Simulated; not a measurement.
**LaTiO3 (Pm-3m): following an unstable mode**

Aim: this structure of LaTiO3 (Pm-3m) is to be tested for unstable modes, and one is followed downhill.

Program: an electronic-structure code. Level of theory: DFT PBEsol, scalar-relativistic, plane waves, PAW; PAW set soft_1. Results are calculated unless marked as measured.

## 1. Set-up

It takes space group Pm-3m (No. 221, cubic). The conventional cell has a = 3.906 Å, b = 3.906 Å, c = 3.906 Å, α = 90.00°, β = 90.00°, γ = 90.00°. Nearest to La lie 12 O at 2.76 Å. Nearest to Ti lie 6 O at 1.95 Å. O has 2 Ti at 1.95 Å and 4 La at 2.76 Å nearest. Farther neighbours and most contacts between anions are not listed.

Coordinates:

```cif
data_structure
_symmetry_space_group_name_H-M 'P 1'
_symmetry_Int_Tables_number 1
_cell_length_a 3.9058
_cell_length_b 3.9058
_cell_length_c 3.9058
_cell_angle_alpha 90.000
_cell_angle_beta 90.000
_cell_angle_gamma 90.000
_cell_volume 59.58
loop_
_atom_site_label
_atom_site_type_symbol
_atom_site_fract_x
_atom_site_fract_y
_atom_site_fract_z
_atom_site_occupancy
La1 La 0.00000 0.00000 0.00000 1
Ti2 Ti 0.50000 0.50000 0.50000 1
O3 O 0.50000 0.50000 0.00000 1
O4 O 0.00000 0.50000 0.50000 1
O5 O 0.50000 0.00000 0.50000 1
```

## 2. Response at finite wavevector

The cell comes from relaxations at this level that are not shown. Stability and thermal properties need the whole zone. Linear response on a 4×4×4 q mesh gives force constants as far as a supercell of that size would.

File input.yaml:

```yaml
crystal:
  lattice:
    - [3.9058191883, 0.0, 0.0]
    - [0.0, 3.9058191883, 0.0]
    - [0.0, 0.0, 3.9058191883]
  atoms:
    - { symbol: La, position: [0.0, 0.0, 0.0] }
    - { symbol: Ti, position: [0.5, 0.5, 0.5] }
    - { symbol: O, position: [0.5, 0.5, 0.0] }
    - { symbol: O, position: [0.0, 0.5, 0.5] }
    - { symbol: O, position: [0.5, 0.0, 0.5] }
kpoints:
  mp_grid: { grid: [12, 12, 12] }
hamiltonian:
  xc: pbesol
  pseudopotentials: { kind: paw, paw: { folder: soft_1 }, xc_functional: pbe }
scf:
  occupations: { method: methfessel_paxton, width: 0.2 }
output:
  eigenvalues: true
phonons:
  method: dfpt
  qmesh: [4, 4, 4]
  temperatures: { t_max: 1000, t_step: 50 }
  qpath:
    path:
      - [[0.0, 0.0, 0.0], [0.0, 0.5, 0.0], [0.5, 0.5, 0.0], [0.0, 0.0, 0.0], [0.5, 0.5, 0.5], [0.0, 0.5, 0.0]]
      - [[0.5, 0.5, 0.5], [0.5, 0.5, 0.0]]
    npoints: 10
```

Launch:

```
$ dft run input.yaml --threads 4 --pin off --max-ram 10240MiB --backend cpu --events-out ev --progress --plain --runs-dir out
```

Numbers of over 12 decimals in the logs are rounded to 6 here.

The program printed:

```text
Engine: dft, x86_64-unknown-linux-gnu
Pseudopotentials: kind: paw
Pseudopotential: La, paw, valence charge 11, recommended cutoff 420 eV (normal), soft_1/La.paw
Pseudopotential: Ti, paw, valence charge 12, recommended cutoff 420 eV (normal), soft_1/Ti.paw
Pseudopotential: O, paw, valence charge 6, recommended cutoff 420 eV (normal), soft_1/O.paw
Functional definition: PBEsol
  exchange = pbesol_x
  correlation = pbesol_c
Crystal: 5 atoms, lattice volume = 59.585 Å³
Basis set: ecut = 420 eV, 1189 PW (Γ), exchange–correlation on 54×54×54 points (8 copies of the dense FFT grid, shifted against one another)
Bands: 26, of which v1, the nominal top of the filled ones, is band 21 counted from 1 (20 counted from 0)
Symmetry: 48 space group operations
k-points: 84 of 1728
Non-local potential: La, projectors of the file, l = 0: 3, l = 1: 2, l = 2: 2, l = 3: 3
Non-local potential: Ti, projectors of the file, l = 0: 3, l = 1: 2, l = 2: 3, l = 3: 1
Non-local potential: O, projectors of the file, l = 0: 2, l = 1: 2, l = 2: 1
PAW form: soft (Blöchl's): semilocal exchange-correlation on the pseudo side does not see the compensation charge
PAW frozen core: La, regenerated for the run's functional, and the local potential with it (the file was generated under x = pbe(κ = 0.804, μ = 0.219515), c = pbe(β = 0.066725))
PAW frozen core: Ti, regenerated for the run's functional, and the local potential with it (the file was generated under x = pbe(κ = 0.804, μ = 0.219515), c = pbe(β = 0.066725))
PAW frozen core: O, regenerated for the run's functional, and the local potential with it (the file was generated under x = pbe(κ = 0.804, μ = 0.219515), c = pbe(β = 0.066725))
PAW one-centre angular grid: La, 590 points (default); XC on 64 Gauss nodes
PAW one-centre angular grid: Ti, 590 points (default); XC on 64 Gauss nodes
PAW one-centre angular grid: O, 110 points (default); XC on 64 Gauss nodes
Initial density: superposition of atomic densities (chi_scale 0.1, normalization cell, long waves kept (reshape's long-wave potential 0.00 eV rms))
Initial wavefunctions: pseudopotential atomic-orbital guess
Functional: x = pbesol(κ = 0.804, μ = 0.123457), c = pbesol(β = 0.046)
SCF iter   1: F=—  HF=-10326.870619 eV  |F-HF|=—  |Δ(HF+E_count)|=         —  Δρ=6.39e-2  dr2=2.04e0  ethr=3.10e-3  ⟨swp⟩=5.9  Hψ=28493  notcnv=0  defer=6
automatic band count: the SCF goes on with 31 bands, as 26 were too few: the levels above may hold too much charge
automatic band count: the SCF goes on with 41 bands, as 31 were too few: they end inside the smearing window of the response
preconditioner: auto → Kerker (q_TF=auto, 2.563 Å⁻¹)  [metal: Δε(μ)=0.023 eV  Ē_g=13.973 eV  σ=0.200 eV  W_gap=0.09  n_scr=18 (ndim 8)  ℏωp=26.8 eV  f_vac=0.000  D(μ)=5.02/eV (n_scr^D=56)]
SCF iter   2: F=—  HF=-10326.780753 eV  |F-HF|=—  |Δ(HF+E_count)|=   8.99e-2  S|Δr|=    0.00e0  Δρ=3.35e-2  dr2=7.07e-1  ethr=3.10e-3  ⟨swp⟩=2.0  Hψ=4807  notcnv=0  defer=373
SCF iter   3: F=—  HF=-10326.743332 eV  |F-HF|=—  |Δ(HF+E_count)|=   3.74e-2  S|Δr|=    0.00e0  Δρ=1.50e-2  dr2=1.89e-1  ethr=1.72e-3  ⟨swp⟩=2.0  Hψ=4337  notcnv=0  defer=373
SCF iter   4: F=—  HF=-10326.710176 eV  |F-HF|=—  |Δ(HF+E_count)|=   3.32e-2  S|Δr|=    0.00e0  Δρ=7.56e-3  dr2=5.14e-2  ethr=4.60e-4  ⟨swp⟩=2.0  Hψ=4011  notcnv=0  defer=379
SCF iter   5: F=—  HF=-10326.700395 eV  |F-HF|=—  |Δ(HF+E_count)|=   9.78e-3  S|Δr|=    0.00e0  Δρ=1.77e-3  dr2=2.98e-3  ethr=1.25e-4  ⟨swp⟩=2.0  Hψ=3724  notcnv=0  defer=379
SCF iter   6: F=—  HF=-10326.699826 eV  |F-HF|=—  |Δ(HF+E_count)|=   5.70e-4  S|Δr|=    0.00e0  Δρ=2.88e-4  dr2=1.12e-4  ethr=7.27e-6  ⟨swp⟩=2.0  Hψ=3285  notcnv=0  defer=379
SCF iter   7: F=—  HF=-10326.699805 eV  |F-HF|=—  |Δ(HF+E_count)|=   2.09e-5  S|Δr|=    0.00e0  Δρ=5.73e-5  dr2=3.47e-6  ethr=2.72e-7  ⟨swp⟩=2.1  Hψ=3986  notcnv=0  defer=379
SCF iter   8: F=—  HF=-10326.699807 eV  |F-HF|=—  |Δ(HF+E_count)|=   1.88e-6  S|Δr|=    0.00e0  Δρ=1.12e-5  dr2=6.80e-8  ethr=8.46e-9  ⟨swp⟩=1.7  Hψ=3756  notcnv=0  defer=420
SCF iter   9: F=—  HF=-10326.699807 eV  |F-HF|=—  |Δ(HF+E_count)|=   1.56e-8  S|Δr|=    0.00e0  Δρ=2.09e-6  dr2=1.93e-9  ethr=1.66e-10  ⟨swp⟩=2.3  Hψ=4495  notcnv=0  defer=420
SCF iter  10: F=—  HF=-10326.699807 eV  |F-HF|=—  |Δ(HF+E_count)|=  8.00e-10  S|Δr|=    0.00e0  Δρ=3.89e-7  dr2=5.88e-11  ethr=4.70e-12  ⟨swp⟩=2.3  Hψ=4121  notcnv=0  defer=420
SCF iter  11: F=-10326.699807 eV  HF=-10326.699807 eV  |F-HF|=3.64e-12  |Δ(HF+E_count)|=  2.55e-11  S|Δr|=    0.00e0  Δρ=7.89e-8  dr2=2.85e-12  ethr=1.00e-12  ⟨swp⟩=11.9  Hψ=15334  notcnv=0
SCF 1 converged in 11 iterations: F = -10326.699807 eV  dr2 = 2.85e-12
  greatest PAW one-centre occupation: 0.998 electrons in one spin orbital (limit 2), on the Ti atom at site 1 (counted from 0), in its partial waves of l = 0
phonons: the bands overlap, so this run is a metal and interpolates without the dipole-dipole term. If the crystal is really an insulator or semiconductor, its LO-TO splitting is missing
NSCF: frozen V_eff on 84 k-points
WARN: eigensolver did not converge in 14 slots of this pass, the one above among them; of largest residual over every band (k=11): 1 band(s) unlocked (lowest unlocked band 40, counted from 0; max residual 5.17e-4 eV among the unlocked bands, 5.17e-4 eV over every band); of lowest unlocked band (k=1): band 40
NSCF: frozen V_eff on 343 k-points
DFPT response loops at q = (0, 0, 0) (fractional): preconditioner auto → Kerker (q_TF=auto, 2.563 Å⁻¹) (partly filled bands, converged f_vac=0.000); β = 1.00, the filter's whole step (`scf.mixing.beta` (0.50) is not read by the response loops under this deck's `scf.mixing.preconditioner`; to damp them name `kerker` or `kerker_dos`, under which they read `scf.mixing.beta`, and type it under 1.00, their step now; both keys bind the ground state too); Broyden in place of MSR1
NSCF: frozen V_eff on 1176 k-points
DFPT response loops at q = (0, 0, 0.25) (fractional): mixed as the last ones told, above
NSCF: frozen V_eff on 686 k-points
DFPT response loops at q = (0, 0, -0.5) (fractional): mixed as the last ones told, above
NSCF: frozen V_eff on 2016 k-points
DFPT response loops at q = (0, 0.25, 0.25) (fractional): mixed as the last ones told, above
NSCF: frozen V_eff on 1176 k-points
DFPT response loops at q = (0, 0.25, -0.5) (fractional): mixed as the last ones told, above
NSCF: frozen V_eff on 686 k-points
DFPT response loops at q = (0, -0.5, -0.5) (fractional): mixed as the last ones told, above
NSCF: frozen V_eff on 3456 k-points
DFPT response loops at q = (0.25, 0.25, 0.25) (fractional): mixed as the last ones told, above
phonons.qmesh, q = [0.2500, 0.2500, 0.2500]: its response loops start from zero, take more passes and end by a threshold: the memory limit or budget leaves too little room for the subspace of the ground state's own states beside the solves, or none could be made (phonons.method)
NSCF: frozen V_eff on 2016 k-points
DFPT response loops at q = (0.25, 0.25, -0.5) (fractional): mixed as the last ones told, above
NSCF: frozen V_eff on 1176 k-points
DFPT response loops at q = (0.25, -0.5, -0.5) (fractional): mixed as the last ones told, above
NSCF: frozen V_eff on 686 k-points
DFPT response loops at q = (-0.5, -0.5, -0.5) (fractional): mixed as the last ones told, above
SCF converged after 11 iterations
Stability not checked: this state was not tested for a lower state beside it, because cold or Methfessel-Paxton smearing, or corrected tetrahedra, fill the levels in a way that the test cannot read (fill_not_monotonic; see scf.lower_state_search)
Free energy (F): -10326.699807 eV
Harris-Foulkes:  -10326.699807 eV  (|F-HF|=3.64e-12)
Internal energy: -10326.704931 eV  (E = F + TS)
E sigma→0 (E₀):  -10326.701088 eV
Entropy (-TS):   0.005125 eV (1.025 meV/atom)
Fermi energy:    15.390273 eV
--- Per-component energies (eV) ---
  E_band       = -90.813979
  E_kinetic    = 973.882730
  E_local      = -2062.576250  (includes V_loc(G=0)·N_el)
  E_nonlocal   = 310.146043
  E_hartree    = 815.941341
  E_xc         = -472.002578
  E_vxc        = -565.764610  (∫ρ·V_xc dr)
  E_paw        = -6817.848906  (= ΣΔE_a)
  E_vpaw       = -378.386878  (= ΣTr[D̂ρ^β])
  E_aug_tail   = 0.002254  (compensation charges beyond the density's cutoff)
  E_ewald      = -3074.663848
  E_core_change = 0.414284  (= ΣΔE_core)
  E_smearing   = 0.005125  (= −TS)
  E_closure    = 0.000000  (closes the sum)
  Σ components = -10326.699807   (vs F -10326.699807, Δ=0.00e0)
--- Band table (eV; the first three rows and the last of 84) ---
  k-point 0: bands = [... 17 lower, 11.6298, 11.6298, 11.6298, 14.5287, 14.5287, 14.5287, 15.1200, 15.1200, ... 16 higher]
  k-point 1: bands = [... 17 lower, 11.4135, 11.5854, 11.5854, 14.5432, 14.6885, 14.6885, 15.2235, 15.2589, ... 16 higher]
  k-point 2: bands = [... 17 lower, 10.8896, 11.4796, 11.4796, 14.5831, 15.0953, 15.0953, 15.4956, 15.6104, ... 16 higher]
  k-point 83: bands = [... 17 lower, 11.5628, 11.5628, 11.5628, 16.2712, 16.2712, 16.2712, 16.5916, 16.7930, ... 16 higher]
--- Phonons (Γ-DFPT): 4 representative perturbations + reference (Σ response iterations 13) ---
  ASR residual: 8.667e-5 → 0.000e0 eV/Å²; symmetrization residual: 9.301e-7 eV/Å²
  ASR residual per site (eV/Å²): 1.80e-5 8.67e-5 2.30e-5 2.30e-5 2.30e-5
  Γ frequencies (cm⁻¹): 0.00 0.00 0.00 74.64 74.64 74.64 255.94 255.94 255.94 369.61 369.61 369.61 638.04 638.04 638.04
--- Phonons (arbitrary-q DFPT): 10 irreducible q on the 4×4×4 mesh ---
  q = [0.0000, 0.0000, 0.0000] (star 1, of the zone-centre solve; hermiticity 9.05e-8, symmetrization 1.68e-13): -0.00 0.00 0.00 74.64 74.64 74.64 255.94 255.94 255.94 369.61 369.61 369.61 638.04 638.04 638.04
  q = [0.0000, 0.0000, 0.2500] (star 6, 9 solved perturbations in 4536 linear systems a pass and spin channel, the states on 588 of 1728 k-point pairs; hermiticity 8.78e-8, symmetrization 1.71e-13): 41.31 41.31 97.92 97.92 99.76 202.08 251.06 251.06 270.74 350.41 350.41 403.89 632.74 632.74 652.64
  q = [0.0000, 0.0000, -0.5000] (star 3, 9 solved perturbations in 2646 linear systems a pass and spin channel, the states on 343 of 1728 k-point pairs; hermiticity 4.03e-8, symmetrization 2.72e-13): 46.49 46.49 143.15 144.15 144.15 254.05 254.05 273.01 283.76 341.99 341.99 452.37 627.04 627.04 662.94
  q = [0.0000, 0.2500, 0.2500] (star 12, 9 solved perturbations in 7686 linear systems a pass and spin channel, the states on 1008 of 1728 k-point pairs; hermiticity 1.04e-7, symmetrization 2.62e-14): 43.47 71.97 96.97 130.52 133.27 222.62 231.55 255.89 322.69 324.28 386.05 406.21 627.81 639.26 667.49
  q = [0.0000, 0.2500, -0.5000] (star 12, 15 solved perturbations on 588 of 1728 k-point pairs; hermiticity 9.96e-8, symmetrization 2.62e-14): 43.91 64.46 90.40 114.90 178.98 217.34 266.40 268.40 308.17 361.17 379.67 443.02 622.08 636.90 692.29
  q = [0.0000, -0.5000, -0.5000] (star 3, 9 solved perturbations in 2646 linear systems a pass and spin channel, the states on 343 of 1728 k-point pairs; hermiticity 1.46e-7, symmetrization 1.43e-13): -133.13 46.16 90.76 90.76 230.20 259.13 259.13 278.43 278.43 414.02 420.33 420.33 617.13 639.53 716.05
  q = [0.2500, 0.2500, 0.2500] (star 8, 4 solved perturbations in 4536 linear systems a pass and spin channel, the states on 1728 of 1728 k-point pairs; hermiticity 1.25e-7, symmetrization 4.35e-13): 69.52 69.52 86.51 137.08 137.08 142.58 278.97 312.54 312.54 370.25 370.25 404.37 640.39 640.39 682.68
  q = [0.2500, 0.2500, -0.5000] (star 12, 9 solved perturbations in 7686 linear systems a pass and spin channel, the states on 1008 of 1728 k-point pairs; hermiticity 7.97e-8, symmetrization 2.77e-13): 55.19 67.65 71.67 100.69 112.24 144.84 284.06 339.75 345.45 364.97 373.54 435.43 639.24 647.74 712.67
  q = [0.2500, -0.5000, -0.5000] (star 6, 9 solved perturbations in 4536 linear systems a pass and spin channel, the states on 588 of 1728 k-point pairs; hermiticity 1.08e-7, symmetrization 2.22e-14): -140.88 71.50 82.26 82.26 101.36 101.36 316.48 349.09 349.09 404.95 414.45 414.45 650.40 651.29 739.97
  q = [-0.5000, -0.5000, -0.5000] (star 1, 4 solved perturbations in 931 linear systems a pass and spin channel, the states on 343 of 1728 k-point pairs; hermiticity 7.12e-9, symmetrization 3.55e-13): -145.64 -145.64 -145.64 89.15 89.15 89.15 390.60 390.60 390.60 397.04 397.04 397.04 661.87 661.87 765.70
  sum rule: each row above includes the acoustic sum rule's correction from the zone centre's row sums; it moved no ω² by more than (0.70 cm⁻¹)²
  mesh force constants: q→R imaginary residual 1.32e-18; ASR residual 8.667e-5 → 0.000e0 eV/Å²; symmetrization residual 2.842e-14 eV/Å²
  interpolated dispersion: 62 rows × 15 modes
  density of states and harmonic sums: on the 16×16×16 q-mesh, interpolated from the force constants of a 4×4×4 supercell (no non-analytic term)
  largest difference from the sums on the solved wave vectors: F 4.43e-2 eV, S 6.25e-5 and C_V 1.90e-5 eV/K
  zero-point energy: 0.286344 eV/cell   skipped modes (ω ≤ 0): 92, of them read as no rigid motion or as one in doubt: 89 (4.453e-1 modes/cell left out, lowest -145.64 cm⁻¹)   left out of the sums: 2.97e-2 of the cell's modes: C_V's classical limit lies that fraction below 3 k_B per atom; for a crystal, a wire or a layer, F and S can be off by more, and a phonons.interpolated_qmesh denser along its periods is the remedy for the sampling
```

Run time: 24 min. Hardware: 4 threads of Intel Xeon 6975P-C (Granite Rapids), shared host; peak memory 6.8 GiB; 1.5 h of CPU time.

The column dr2 measures how far the density is from self-consistency, as an energy; F and HF (Harris–Foulkes) agree once it is small.

This run has no spin polarisation, although Ti can carry a moment.

Numbers from this step:

```
volume per atom                                         : 11.92 Å³
gap on the k-mesh                                       : 0 eV
sum-rule residual before enforcement                    : 8.67e-5 eV/Å²
lowest frequency on the path                            : -145.6 cm⁻¹
point group                                             : m-3m
highest frequency on the path or at a solved wavevector : 765.7 cm⁻¹
highest optical mode at the zone centre (no LO-TO term) : 638.0 cm⁻¹
lowest optical zone-centre mode                         : 74.64 cm⁻¹
lowest mode on the q mesh (acoustic modes at Γ apart)   : -145.6 cm⁻¹
```

Frequencies (cm⁻¹) solved at each irreducible wavevector; negative means imaginary. Frequencies by wavevector, by row:

```
q in reciprocal lattice units  star  mode 1  mode 2  mode 3  mode 4  mode 13  mode 14  mode 15
                        0 0 0     1       0       0       0    74.6      638      638      638
                     0 0 0.25     6    41.3    41.3    97.9    97.9    632.7    632.7    652.6
                     0 0 -0.5     3    46.5    46.5   143.2   144.2      627      627    662.9
                  0 0.25 0.25    12    43.5      72      97   130.5    627.8    639.3    667.5
                  0 0.25 -0.5    12    43.9    64.5    90.4   114.9    622.1    636.9    692.3
                  0 -0.5 -0.5     3  -133.1    46.2    90.8    90.8    617.1    639.5      716
               0.25 0.25 0.25     8    69.5    69.5    86.5   137.1    640.4    640.4    682.7
               0.25 0.25 -0.5    12    55.2    67.7    71.7   100.7    639.2    647.7    712.7
               0.25 -0.5 -0.5     6  -140.9    71.5    82.3    82.3    650.4    651.3      740
               -0.5 -0.5 -0.5     1  -145.6  -145.6  -145.6    89.2    661.9    661.9    765.7
```

Interpolated from a 4×4×4 q mesh. Phonon branches along the path, in cm⁻¹:

```
    point  branch 1  branch 2  branch 3  branch 4  branch 12  branch 13  branch 14  branch 15
        Γ         0         0         0        75        370        638        638        638
  halfway        41        41        98        98        404        633        633        653
        X        46        46       143       144        452        627        627        663
  halfway        44        64        90       115        443        622        637        692
        M      -133        46        91        91        420        617        640        716
  halfway        44        72        97       130        406        628        639        668
        Γ         0         0         0        75        370        638        638        638
  halfway        70        70        86       137        404        640        640        683
        R      -146      -146      -146        89        397        662        662        766
  halfway        55        68        72       101        435        639        648        713
        X        46        46       143       144        452        627        627        663
jump to R      -146      -146      -146        89        397        662        662        766
  halfway      -141        72        82        82        414        650        651        740
        M      -133        46        91        91        420        617        640        716
```

Symmetry leaves 10 wavevectors to solve. The lowest mode among them, the acoustic zeros apart, lies at q = (-0.5, -0.5, -0.5) and is imaginary, 145.6i cm⁻¹, so the energy falls along it.

(Part 1 of 3 ends here.)

[Logs are printed without paths, hosts, clocks, repeated set-up lines and the standing remarks that a program may print on its own settings, such as how far it seeks lower states.]

[Hosts, paths, dates, database ids (printed as entryN), source tags and the programs' standing remarks are cut or masked in the printed files.]
